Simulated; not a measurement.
# One crystal, many levels of theory: Te2Mo (layers cut from the bulk crystal), part 2 of 2

What gap does each level of theory give for Te2Mo (layers cut from the bulk crystal), and in what time?

Density functionals, hybrids and G0W0, plane waves, PAW. Known limits of the many-body steps: finite bands, screening cutoff and k mesh; no spin-orbit coupling in G0W0.

So far. Step 5 (HSE06 on the 6×6×1 mesh): Over mesh and listed points the gap is 1.146 eV, from k = Γ to k = (0.222, 0.222, 0.000). The least direct gap found is 1.724 eV, at k = (0.333, 0.333, 0.000). On the 6×6×1 mesh alone the same run gives 1.172 eV, so that mesh misses an edge of HSE06: 1.172 − 1.146 = +0.026 eV. HSE06 against PBEsol: 1.146 − 0.738 = +0.408 eV, with the same mesh, files and cutoff, and both edges at the same k points.

In doubt: masses and optical values from hybrid runs of this build are listed as unsure (step 7), which bears on the screening that GW takes from such a start.

## Step 7: G0W0@HSE06, 9×9×1 mesh, 473 empty bands, screening to 60 eV

This step: G0W0 on HSE06, plane waves, PAW.

input.yaml

```yaml
crystal:
  lattice:
    - [3.4389077306, 0.0, 0.0]
    - [-1.7194538653, 2.978181456, 0.0]
    - [0.0, 0.0, 43.8]
  atoms:
    - { symbol: Te, position: [0.3333333333, 0.6666666667, 0.3824180727] }
    - { symbol: Mo, position: [0.6666666667, 0.3333333333, 0.4238418147] }
    - { symbol: Te, position: [0.3333333333, 0.6666666667, 0.4653490213] }
    - { symbol: Te, position: [0.6666666667, 0.3333333333, 0.5346509787] }
    - { symbol: Mo, position: [0.3333333333, 0.6666666667, 0.5761581853] }
    - { symbol: Te, position: [0.6666666667, 0.3333333333, 0.6175819273] }
  periodic: [true, true, false]
kpoints:
  mp_grid: { grid: [9, 9, 1] }
hamiltonian:
  xc: hse06
scf:
  occupations: { method: fixed }
gw:
  n_empty_bands: 473
  ecut_chi: 60
  qp_bands: [v2, c2]
  qp_kpoints: band_edges
  screening: { model: contour_deformation }
```

Started as:

```sh
$ dft run input.yaml --threads 32 --pin off --max-ram 129024MiB --backend cuda --events-out ev --progress --plain --runs-dir out --devices 1 --max-vram 157GiB  # rebuilt from the run's record
```

Numbers of over 12 decimals in the logs are rounded to 6 here.

What it wrote:

```text
GPUs: using 1 of 1 available (devices: 1).
[...]
Crystal: 6 atoms, lattice volume = 448.586 Å³
Basis set: ecut = 420 eV, 8715 PW (Γ)
Bands: 56, of which v1, the nominal top of the filled ones, is band 46 counted from 1 (45 counted from 0)
Symmetry: 12 space group operations
[...]
k-points: 12 of 81
[...]
1    46     -4.9891   -17.7946     0.7361   -17.3367  0.7677    -4.7121    -4.7110  root
     1    47     -1.8861   -12.8108    -3.5805   -16.7808  0.7561    -1.4921    -1.4967  root
     1    48     -1.8036   -12.3803    -3.5664   -16.3331  0.7514    -1.4128    -1.4171  root
[...]
11    45     -5.2990   -17.6334     0.5033   -17.4483  0.7436    -4.9823    -4.9808  root
    11    46     -5.0520   -18.1232     0.3817   -18.0961  0.7437    -4.6990    -4.6973  root
    11    47     -3.3304   -15.1784    -3.5641   -19.2496  0.7376    -2.8179    -2.8233  root
    11    48     -3.3304   -15.1784    -3.5641   -19.2496  0.7376    -2.8179    -2.8233  root
```

Elapsed: 64 s, on 1 × NVIDIA GB200 with 32 threads of Arm Neoverse V2, shared host; peak memory 4.3 GiB; 3.7 min of CPU time.

This step gave:

* bands summed: 519
* plane waves in the screening matrix: 463
* G0W0 gap over the corrected points: 1.296 eV
* k of the valence top: 0, 0, 0
* k of the conduction bottom: 0.2222, 0.2222, 0
* starting gap on the mesh: 1.147 eV
* Z at the valence top: 0.7636
* Z at the conduction bottom: 0.7566
* least direct G0W0 gap over the corrected points: 1.874 eV

Over 10 of 12 irreducible mesh points the G0W0 gap is 1.296 eV, from k = Γ to k = (0.222, 0.222, 0.000). The HSE06 gap of this run on the mesh is 1.147 eV. The two states that bound the G0W0 gap lie that far apart at the start, so the correction of the gap is 1.296 − 1.147 = +0.149 eV. G0W0@HSE06 against G0W0@PBEsol with 1064 bands: 1.296 − 1.197 = +0.099 eV. The runs also differ in empty bands (1018 and 473) and screening cutoff (eV) (100.0 and 60), so how much of this comes from the start alone is not known.

## Step 8: The ladder

Each gap is the least one over the points named; times are wall times on shared hosts, not benchmarks. A G0W0 time includes the run's own self-consistent start. Runs with listed points see these and the mesh alone, so an edge that moves elsewhere is missed. Rows marked * are further runs, not shown as steps, whose inputs differ from the G0W0 step on the same start in the columns given; solver thresholds can differ too.

```csv
level,mesh,"files, cutoff","bands summed, screening",points,gap (eV),valence top,conduction bottom,least direct gap (eV),time
PBEsol,6×6×1,"soft_2 PAW, 420 eV",-,mesh and path,0.738,Γ,"(0.222, 0.222, 0.000)",1.260,1.7 s
PBEsol+SOC,6×6×1,"soft_2 PAW, 420 eV",-,mesh and listed points,0.743,Γ,"(0.222, 0.222, 0.000)",1.190,2 s
r2SCAN,6×6×1,"soft_2 PAW, 500 eV",-,mesh and listed points,0.879,Γ,"(0.222, 0.222, 0.000)",1.354,1.8 s
HSE06,6×6×1,"soft_2 PAW, 420 eV",-,mesh and listed points,1.146,Γ,"(0.222, 0.222, 0.000)",1.724,6.9 s
G0W0@PBEsol*,9×9×1,"soft_2 PAW, 420 eV","461, 55 eV",10 of 12 irreducible mesh points,1.118,Γ,"(0.222, 0.222, 0.000)",1.684,19 s
G0W0@PBEsol,9×9×1,"soft_2 PAW, 420 eV","1064, 100 eV",10 of 12 irreducible mesh points,1.197,Γ,"(0.222, 0.222, 0.000)",1.681,56 s
G0W0@HSE06,9×9×1,"soft_2 PAW, 420 eV","519, 60 eV",10 of 12 irreducible mesh points,1.296,Γ,"(0.222, 0.222, 0.000)",1.874,64 s
```

## Step 9: Results

```
PBEsol, over mesh and path                                             : 0.738 eV
PBEsol+SOC, over mesh and listed points                                : 0.743 eV
r2SCAN, over mesh and listed points                                    : 0.879 eV
HSE06, over mesh and listed points                                     : 1.146 eV
G0W0@PBEsol (1064 bands, 9×9×1), over 10 of 12 irreducible mesh points : 1.197 eV
G0W0@HSE06, over 10 of 12 irreducible mesh points                      : 1.296 eV
known limits                                                           : finite bands, screening cutoff and k mesh; no spin-orbit coupling in G0W0
```

What this shows: The rows run from 0.738 eV (PBEsol) to 1.296 eV (G0W0@HSE06). They differ in mesh, plane-wave cutoff, bands and screening cutoff of G0W0 and the points over which the gap was sought as well as in level, so only pairs that share these are like for like. PBEsol+SOC against PBEsol: 0.743 − 0.738 = +0.005 eV, with the same mesh, set of files (read in its fully relativistic form for the spin-orbit run) and cutoff, and both edges at the same k points. The spin-orbit run sees mesh and listed points alone, so its gap is an upper bound: the coupling can move an edge off these points, and the change over the zone, its sign included where it is small, is not known. HSE06 against PBEsol: 1.146 − 0.738 = +0.408 eV, with the same mesh, files and cutoff, and both edges at the same k points. G0W0@PBEsol (1064 bands, 9×9×1) moves the gap of its own start on the mesh by 1.197 − 0.737 = +0.460 eV, between the same two levels. Both edges that PBEsol shows over mesh and path lie at k points of the 9×9×1 mesh. Levels at other points were not corrected, so a lower G0W0 gap elsewhere in the zone is not ruled out. G0W0@HSE06 moves the gap of its own start on the mesh by 1.296 − 1.147 = +0.149 eV, between the same two levels. Both edges that HSE06 shows over mesh and listed points lie at k points of the 9×9×1 mesh. Levels at other points were not corrected, so a lower G0W0 gap elsewhere in the zone is not ruled out. What spin-orbit coupling does to the G0W0 levels was not computed, so no sum with the G0W0 gap is formed. For G0W0@PBEsol: from 461 bands and 55 eV to 1064 bands and 100 eV the gap moves by 1.197 − 1.118 = +0.079 eV; bands and screening cutoff rise together, so their parts are not told apart. Two runs can't test a law of convergence, so the limit is not known. The other G0W0 rows are shown at one basis each (519 bands), so their distance from the limit is not known here. The G0W0 runs are scalar-relativistic. No pair of G0W0 runs that differ in the mesh alone is shown (9×9×1 is a supercell whose nearest images lie 31 Å apart), so the error from the mesh is not known here. G0W0 is shown with one set of atomic data (soft_2 PAW), so the error from the files is not known here.

[Paths, hosts, dates, memory and timing lines, banners, echoed tables and standing remarks are left out of the program output.]

[Logs are printed without paths, hosts, clocks, repeated set-up lines and the standing remarks that a program may print on its own settings, such as how far it seeks lower states.]

[Runs of the session that timed out or met a known fault of the program may be left out.]

[Cells called generated may have been cut or substituted from an entry of the Crystallography Open Database or the Materials Project.]

[Hosts, paths, dates, database ids (printed as entryN), source tags and the programs' standing remarks are cut or masked in the printed files.]
